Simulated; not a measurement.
# Where H_i (bond centre, by N) puts its levels in the gap of GaN (F-43m)

Wanted: the transition levels of a hydrogen interstitial in GaN (F-43m), from a cell of 54 host atoms with 1 H put in.

Program: an electronic-structure code. Level of theory: place-levels on r2SCAN runs: charge-transition levels and formation energies with image-charge correction and potential alignment at the atomic sites. Results are calculated unless marked as measured.

## Step 1: Set-up

The cell holds 55 atoms: 27 Ga, 27 N and 1 H. Cell: a = 9.542 Å, b = 9.542 Å, c = 9.542 Å, α = 60.0°, β = 60.0°, γ = 60.0°. It derives from GaN (space group F-43m). Nearest the centre at fractional (0.375, 0.542, 0.375): H55 at 0.00 Å, Ga33 at 0.97 Å, N28 at 0.97 Å, N34 at 2.45 Å, N16 at 2.45 Å, N32 at 2.45 Å, Ga45 at 2.45 Å, Ga29 at 2.45 Å.

Coordinates:

```xyz
55
Lattice="0.0000 6.7472 6.7472 6.7472 0.0000 6.7472 6.7472 6.7472 0.0000" Properties=species:S:1:pos:R:3 pbc="T T T"
Ga    0.0000    0.0000    0.0000
N     1.1245    1.1245    1.1245
Ga    2.2491    2.2491    0.0000
N     3.3736    3.3736    1.1245
Ga    4.4981    4.4981    0.0000
N     5.6227    5.6227    1.1245
Ga    2.2491    0.0000    2.2491
N     3.3736    1.1245    3.3736
Ga    4.4981    2.2491    2.2491
N     5.6227    3.3736    3.3736
Ga    6.7472    4.4981    2.2491
N     7.8717    5.6227    3.3736
Ga    4.4981    0.0000    4.4981
N     5.6227    1.1245    5.6227
Ga    6.7472    2.2491    4.4981
N     7.8717    3.3736    5.6227
Ga    8.9962    4.4981    4.4981
N    10.1208    5.6227    5.6227
Ga    0.0000    2.2491    2.2491
N     1.1245    3.3736    3.3736
Ga    2.2491    4.4981    2.2491
N     3.3736    5.6227    3.3736
Ga    4.4981    6.7472    2.2491
N     5.6227    7.8717    3.3736
Ga    2.2491    2.2491    4.4981
N     3.3736    3.3736    5.6227
Ga    4.4981    4.4981    4.4981
N     5.6227    5.6227    5.6227
Ga    6.7472    6.7472    4.4981
N     7.8717    7.8717    5.6227
Ga    4.4981    2.2491    6.7472
N     5.6227    3.3736    7.8717
Ga    6.7472    4.4981    6.7472
N     7.8717    5.6227    7.8717
Ga    8.9962    6.7472    6.7472
N    10.1208    7.8717    7.8717
Ga    0.0000    4.4981    4.4981
N     1.1245    5.6227    5.6227
Ga    2.2491    6.7472    4.4981
N     3.3736    7.8717    5.6227
Ga    4.4981    8.9962    4.4981
N     5.6227   10.1208    5.6227
Ga    2.2491    4.4981    6.7472
N     3.3736    5.6227    7.8717
Ga    4.4981    6.7472    6.7472
N     5.6227    7.8717    7.8717
Ga    6.7472    8.9962    6.7472
N     7.8717   10.1208    7.8717
Ga    4.4981    4.4981    8.9962
N     5.6227    5.6227   10.1208
Ga    6.7472    6.7472    8.9962
N     7.8717    7.8717   10.1208
Ga    8.9962    8.9962    8.9962
N    10.1208   10.1208   10.1208
H     6.1849    5.0604    6.1849
```

Screening for the image-charge correction: ε∞ = 6.01, ε0 = 10.56, computed on the host (DFPT, PBEsol, on the r2SCAN cell), and a cell off the functional's own equilibrium shifts the ionic part.

The cell's shortest repeat is 9.5 Å.

## Step 2: Charge states

Levels follow from differences of total energies between charge states, each relaxed by itself.

Random displacements of about 0.05 Å break the site symmetry at the start, so that the relaxation can reach a distorted minimum if there is one. Forces are taken on a 2×2×2 shifted mesh. The cell holds 1 electron more than the neutral one, with a uniform background that keeps it neutral on the whole.

The sampling was tested on the host first: at the k-points planned (1x1x1 shifted 0.25 0.25 0.25) its energy lies 0.067 eV an atom from the dense-mesh value, so the final energies take a denser sampling.

One of the inputs; charge, spin and start change from state to state.

The input, qm1.relax/input.yaml:

```yaml
crystal:
  lattice:
    - [0.0, 2.2490604, 2.2490604]
    - [2.2490604, 0.0, 2.2490604]
    - [2.2490604, 2.2490604, 0.0]
  atoms:
    - { symbol: Ga, position: [0.0, 0.0, 0.0] }
    - { symbol: "N", position: [0.25, 0.25, 0.25] }
  supercell: [3, 3, 3]
  defects: [{ interstitial: { symbol: H, position: [0.375, 0.541667, 0.375] } }]
total_charge: -1
basis:
  ecutwfc: 500
  xc_grid: 2
hamiltonian:
  xc: r2scan
kpoints:
  mp_grid: { grid: [2, 2, 2], shift: [0.5, 0.5, 0.5] }
scf:
  occupations: { method: fixed }
  max_iter: 80
output:
  forces: true
  charged_corrections: { epsilon: 6.01, static_epsilon: 10.56 }
relax:
  f_tol: 0.02
  max_steps: 80
  random_displacement: { amplitude: 0.05, seed: 4795 }
checkpoint:
  write: "../qm1.relax.run"
  compress: false
  write_wavefunctions: true
  write_every: 100000
```

Run with:

```console
> dft run input.yaml --threads 4 --pin off --max-ram 7536MiB --backend cpu --events-out ev --progress --plain --runs-dir out
```

The run of this state that the levels use, under r2SCAN:

The input, qm1.point/input.yaml:

```yaml
crystal:
  checkpoint: "../qm1.relax.run"
  host: checkpoint
total_charge: -1
basis:
  ecutwfc: 500
  xc_grid: 2
hamiltonian:
  xc: r2scan
kpoints:
  mp_grid: { grid: [2, 2, 2], shift: [0.5, 0.5, 0.5] }
scf:
  occupations: { method: fixed }
  max_iter: 80
output:
  forces: true
  eigenvalues: true
  charged_corrections:
    epsilon: 6.01
    static_epsilon: 10.56
    defect_position: [0.375, 0.541667, 0.375]
  eigenstates: { localisation: true }
  populations: true
  band_densities: [{ bands: [v1, v1] }, { bands: [c1, c1] }]
  write_density: true
  write_potential: true
  volumetric_format: npy
  elf: true
checkpoint:
  read: "../qm1.relax.run"
  write: "../qm1.point.run"
  compress: false
  write_wavefunctions: false
  write_every: 100000
```

Relaxations under r2SCAN at a 2×2×2 shifted mesh; times on 4 threads of Arm Neoverse V1, shared host:

| charge | moment (μB) | occupations | outcome | steps | largest displacement against the far atoms (Å) | time |
| --- | --- | --- | --- | --- | --- | --- |
| −1 | 0 | fixed | converged | 9 | 0.60 | 8.3 min |
| 0 | 1 | fixed | converged | 7 | 0.48 | 17 min |
| +1 | 0 | fixed | converged | 14 | 1.26 | 12 min |
| −1 | 2 | fixed | converged | 11 | 0.55 | 27 min |

Single points under r2SCAN at a 2×2×2 shifted mesh; times on 4 threads of Arm Neoverse V1, shared host:

```csv
charge,moment (μB),occupations,outcome,time
−1,0,fixed,converged,56 s
0,1,fixed,converged,2 min
+1,0,fixed,converged,67 s
−1,2,fixed,converged,2 min
```

Distances (Å) from H55 to the nearest atoms after relaxation with r2SCAN:

| charge | moment (μB) | 1. | 2. | 3. | 4. | 5. | 6. |
| --- | --- | --- | --- | --- | --- | --- | --- |
| −1 | 0 | N 1.05 | Ga 1.71 | Ga 2.23 | Ga 2.23 | Ga 2.23 | N 2.93 |
| −1 | 2 | N 1.05 | Ga 1.82 | Ga 2.35 | Ga 2.35 | Ga 2.35 | N 2.76 |
| 0 | 1 | N 1.04 | Ga 1.72 | Ga 2.29 | Ga 2.29 | Ga 2.30 | N 2.83 |
| +1 | 0 | N 1.03 | Ga 2.06 | Ga 2.06 | Ga 2.06 | N 2.31 | N 2.32 |

## Step 3: Levels against the band edges, r2SCAN

A charged cell interacts with its images and the background, and its potential has another zero than the host's. place-levels removes the first by a point-charge model, screened by the static dielectric constant since the ions have relaxed around the charge, and the second by comparing potentials at atoms far from the defect.

The host is a run of the defect-free crystal in the same cutoffs, grids and k-points, so that basis and sampling errors cancel in part in the differences. The host is run in a cell of 2 atoms on a matching mesh. Its band edges are searched through the zone by a band path, so the gap is smaller than, or equal to, that on the mesh. Chemical potentials are energies per atom of H (H2 molecule), run with the same functional and cutoff.

The input, levels.point.yaml:

```yaml
host:
  run: host.point.run
states: [qm1.point.run, q0_M1.point.run, qp1.point.run, qm1_M2.point.run]
geometry_from:
  qm1.point.run: qm1.relax.run
  q0_M1.point.run: q0_M1.relax.run
  qp1.point.run: qp1.relax.run
  qm1_M2.point.run: qm1_M2.relax.run
  host.point.run: host.relax.run
chemical_potentials:
  H:
    energy: -15.945667
    dataset: "<sha256 of the dataset>"
epsilon: 6.01
static_epsilon: 10.56
vertical:
  - { from: qm1.point.run, to: qm1.point_neutral.run }
  - { from: qp1.point.run, to: qp1.point_neutral.run }
  - { from: qm1_M2.point.run, to: qm1_M2.point_neutral.run }
```

Run with:

```console
> dft place-levels levels.point.yaml -- --threads 4 --pin off --max-ram 7536MiB
```

Numbers of over 12 decimals in the logs are rounded to 6 here.

Log:

```text
[... repeated set-up lines and file paths are left out, and long positions are rounded to six places ...]
(+1/0) 2.677 eV above the valence edge (+3.079 eV without the band-filling correction), in the conduction band; not on the lower envelope
(0/-1) 2.168 eV above the valence edge (+3.562 eV without the band-filling correction), 0.000 eV under the conduction edge; not on the lower envelope
(+1/-1) 2.422 eV above the valence edge (+3.320 eV without the band-filling correction), in the conduction band: charges between them are lowest nowhere
formation energy of charge +1: +0.121 eV with the Fermi level at the valence edge
formation energy of charge 0: +2.798 eV with the Fermi level at the valence edge
formation energy of charge -1: +4.965 eV with the Fermi level at the valence edge
vertical -1 to 0: no energy, since no alignment is typed
  the change from vertical[0].from (qm1.point.run) to vertical[0].to (qm1.point_neutral.run): by its potential at epsilon 6.01 it stands at 0.376 0.604 0.374, with an rms radius of about 2.8 Å (1.5 1.8 1.5 Å across the planes of the cell's vectors); [...]
vertical +1 to 0: no energy, since no alignment is typed
  the change from vertical[1].from (qp1.point.run) to vertical[1].to (qp1.point_neutral.run): by its potential at epsilon 6.01 it stands at 0.359 0.361 0.359, with an rms radius of about 4.5 Å (2.6 2.6 2.6 Å across the planes of the cell's vectors); [...]
vertical -1 to 0: no energy, since no alignment is typed
  the change from vertical[2].from (qm1_M2.point.run) to vertical[2].to (qm1_M2.point_neutral.run): by its potential at epsilon 6.01 it stands at 0.369 0.669 0.369, with an rms radius of about 2.2 Å (1.1 1.5 1.1 Å across the planes of the cell's vectors); [...]
  edges by r2scan, gap 2.168 eV; the host is sampled to repeats of 19.08 Å
  the defect's cells are sampled to repeats of 19.08 Å, like sampling
  charge +1: -112787.3693 eV with its correction of +0.262 eV, at epsilon 10.56, aligned at sites: +0.0306 eV, mean over 16 atomic sites at or beyond 4.77 Å from the defect at [0.3750, 0.5417, 0.3750], with -0.000000 for the charge's moments and without [...]
  charge 0: +0.000 eV for its dipole among its images, +0.000 omitted
  charge -1: -112761.8008 eV with its correction of +0.171 eV, at epsilon 10.56, aligned at sites: +0.0609 eV, mean over 16 atomic sites at or beyond 4.77 Å from the defect at [0.3750, 0.5417, 0.3750], with -0.000000 for the charge's moments and without [...]
  charge -1: states[3] (qm1_M2.point.run) stands 0.151 eV higher, with a moment of 2.00 μB against 0.00
  of states[2] (qp1.point.run): it parts from the run at its places by a charge that spreads by about 2.6 Å along one vector (1.3 Å or more is wide), by its potential at epsilon 6.01, taken for that of held ions (one typed too small widens it), where the cell [...]
  of states[1] (q0_M1.point.run): a band-filling correction moves a carrier to the host's band edge, which changes its energy by -0.401 eV; its displacements don't fall off away from the defect: farther atoms stand 0.018 Å off the host's places. [...]
  of states[0] (qm1.point.run): it parts from the run at its places by a charge that spreads by about 1.8 Å along one vector (1.3 Å or more is wide), by its potential at epsilon 6.01, taken for that of held ions (one typed too small widens it), where the cell [...]
  of states[3] (qm1_M2.point.run): it parts from the run at its places by a charge that spreads by about 1.5 Å along one vector (1.3 Å or more is wide), by its potential at epsilon 6.01, taken for that of held ions (one typed too small widens it), where the [...]
  of vertical[0].from (qm1.point.run): its displacements don't fall off away from the defect: farther atoms stand 0.02 Å off the host's places. [...]
  of vertical[0].to (qm1.point_neutral.run): its displacements don't fall off away from the defect: farther atoms stand 0.02 Å off the host's places. [...]
  of vertical[1].from (qp1.point.run): its displacements don't fall off away from the defect: farther atoms stand 0.012 Å off the host's places. [...]
  of vertical[1].to (qp1.point_neutral.run): its displacements don't fall off away from the defect: farther atoms stand 0.012 Å off the host's places. [...]
  of vertical[2].from (qm1_M2.point.run): its displacements don't fall off away from the defect: farther atoms stand 0.014 Å off the host's places. [...]
  of vertical[2].to (qm1_M2.point_neutral.run): its displacements don't fall off away from the defect: farther atoms stand 0.014 Å off the host's places. [...]
```

Run time: 0.48 s. Hardware: 4 threads of Arm Neoverse V1, shared host.

Levels between the charges placed, in eV above the valence top:

```
        gap (eV)  (+1/0)  (0/−1)
r2SCAN      2.17    2.68    2.17
```

Corrections by state:

| charge | moment (μB) | image terms and alignment (eV) | band filling (eV) | ε used | over the lowest of its charge, as the program ranks them, band filling apart (eV) |
| --- | --- | --- | --- | --- | --- |
| +1 | 0.0 | 0.262 | - | 10.56 | 0.000 |
| 0 | 1.0 | 0.000 | -0.401 | - | 0.000 |
| −1 | 0.0 | 0.171 | -1.796 | 10.56 | 0.000 |
| −1 | 2.0 | 0.148 | - | 10.56 | 0.151 |

The charged structures listed were also run neutral, and place-levels reads from each pair, by the potential or the spins, how wide the charge is by which they differ; that can be the carrier of either run.

```csv
charge,rms radius (Å),spread where it is widest against the cell (Å),wide from (Å),reading
+1,4.5,2.59,1.35,wide
−1,2.8,1.78,1.35,wide
```

The neutral runs of these pairs need not share the spin of the lowest neutral state, and very wide values only mean spread over the cell.

From the program's caveats on the states, each cut to its opening words:

- charge +1: it parts from the run at its places by a charge that spreads by about 2.6 Å along one vector (1.3 Å or more is wide), by its potential at epsilon 6.01, taken [...]
- charge +1: the far atoms show a dipole or second moment of the defect's charge, for which the correction takes or leaves out 0.051 eV: further moments aren't read, and [...]
- charge +1: its displacements don't fall off away from the defect: farther atoms stand 0.012 Å off the host's places
- charge 0 (1 μB): a band-filling correction moves a carrier to the host's band edge, which changes its energy by -0.401 eV
- charge 0 (1 μB): its displacements don't fall off away from the defect: farther atoms stand 0.018 Å off the host's places
- charge 0 (1 μB), −1 (2 μB): flagged: stability check not made
- charge −1: it parts from the run at its places by a charge that spreads by about 1.8 Å along one vector (1.3 Å or more is wide), by its potential at epsilon 6.01, taken [...]
- charge −1: a band-filling correction moves a carrier to the host's band edge, which changes its energy by -1.796 eV
- charge −1: the far atoms show a dipole or second moment of the defect's charge, for which the correction takes or leaves out 0.087 eV: further moments aren't read, and [...]
- charge −1: its displacements don't fall off away from the defect: farther atoms stand 0.02 Å off the host's places
- charge −1 (2 μB): it parts from the run at its places by a charge that spreads by about 1.5 Å along one vector (1.3 Å or more is wide), by its potential at epsilon 6.01, taken [...]
- charge −1 (2 μB): its alignment with the host at atomic sites is doubtful: the mean over the far sites moves by +0.0604 eV from their farther parts to their nearer, more than [...]
- charge −1 (2 μB): the far atoms show a dipole or second moment of the defect's charge, for which the correction takes or leaves out 0.074 eV: further moments aren't read, and [...]
- charge −1 (2 μB): its displacements don't fall off away from the defect: farther atoms stand 0.014 Å off the host's places

The host's formation energy from the elements is -0.647 eV per atom; it sets how far the chemical potentials can move.

Formation energies (eV), Ga-rich (Δμ(Ga) = 0.00 eV, Δμ(N) = -1.29 eV, Δμ(H) = 0.00 eV):

```
charge  Fermi level at the valence top  at the conduction bottom
    +1                            0.12                      2.29
     0                            2.80                      2.80
    −1                            4.97                      2.80
```

Formation energies (eV), N-rich (Δμ(N) = 0.00 eV, Δμ(Ga) = -1.29 eV, Δμ(H) = 0.00 eV):

| charge | Fermi level at the valence top | at the conduction bottom |
| --- | --- | --- |
| +1 | 0.12 | 2.29 |
| 0 | 2.80 | 2.80 |
| −1 | 4.97 | 2.80 |

## Step 4: What a wrong or other choice does

The levels are placed again with one choice changed, to see how much they rest on it.

levels.try0.yaml is levels.point.yaml with these lines changed:

```diff
-epsilon: 6.01
-static_epsilon: 10.56
+epsilon: 1.0001
+static_epsilon: 1.0001
```

Run with:

```console
> dft place-levels levels.try0.yaml -- --threads 4 --pin off --max-ram 7536MiB
```

Log:

```text
(+1/0) 1.645 eV above the valence edge, 0.522 eV under the conduction edge
[...]
formation energy of charge +1: +1.554 eV with the Fermi level at the valence edge
formation energy of charge 0: +3.199 eV with the Fermi level at the valence edge
formation energy of charge -1: +5.637 eV with the Fermi level at the valence edge
vertical -1 to 0: no energy, since no alignment is typed
vertical +1 to 0: no energy, since no alignment is typed
vertical -1 to 0: no energy, since no alignment is typed
  edges by r2scan, gap 2.168 eV; the host is sampled to repeats of 19.08 Å
[... the lines on each state left out ...]
```

Run time: 0.47 s. Hardware: 4 threads of Arm Neoverse V1, shared host.

The change: no screening of the image charge.

Levels in eV above the valence top; the changed ones are not the defect's:

```
           gap (eV)  (+1/0)  (0/−1)
  changed      2.17    1.65    2.44
as set up      2.17    2.68    2.17
```

The largest shift is 1.03 eV, band-filling terms included.

## Step 5: What came out

| Item | Value |
| --- | --- |
| gap of the host | 2.17 eV (r2SCAN) |
| level (plus 1/0) | 2.68 eV above the valence top, past the conduction bottom, not a change between lowest states (3.08 eV above the valence top without the band-filling term) |
| level (0/minus 1) | 2.17 eV above the valence top, at the conduction bottom, not a change between lowest states (3.56 eV above the valence top without the band-filling term) |
| lowest of the charges placed, just above the valence top (0.02 eV) | +1 |
| lowest of the charges placed, just below the conduction bottom (0.02 eV) | +1 |
| lowest formation energy at mid-gap of the charges run, Ga-rich | 1.20 eV |
| lowest formation energy at mid-gap of the charges run, N-rich | 1.20 eV |

What this shows: Of the charges placed (−1, 0 and +1), +1 is the lowest from 0.02 eV above the valence top to 0.02 eV below the conduction bottom, a gap of 2.17 eV. Charges above +1 were not placed, so these runs say nothing of levels that involve them. States placed: +1 at 0 μB; 0 at 1 μB; −1 at 0 μB and 2 μB. Other spin states or structures, where not listed, weren't placed. The program finds carriers beyond a band edge of the host and adds a band-filling term at charge −1 (-1.80 eV) and 0 (-0.40 eV); steps to such a charge show no bound level, and a defect level inside a band would be read the same way. At charge +1 the atom put in ends up to 1.2 Å from its starting place, so the name tells the start alone and the levels can join different sites. H is taken at its element; compounds, which aren't counted here, bound the chemical potentials and would shift these formation energies. The program doubts the alignment of potentials for at least one state, a sign that the cell is small. Limits: r2SCAN makes the gap too small and tends to spread out bound carriers; where a gas molecule sets a chemical potential or the host's formation energy, its binding is uncorrected.

[Logs are printed without paths, hosts, clocks, repeated set-up lines and the standing remarks that a program may print on its own settings, such as how far it seeks lower states.]

[Hosts, paths, dates, database ids (printed as entryN), source tags and the programs' standing remarks are cut or masked in the printed files.]

[Where a table of states has a column of steps, it counts the stored structures, which are thinned; the runs took as many ionic steps or more.]

[A defect's name tells the site on which it was built; relaxed atoms can leave that site.]

[For some hosts the program warned that the k-mesh of the response run may be too coarse for force constants and the static dielectric constant; such warnings are not shown here.]
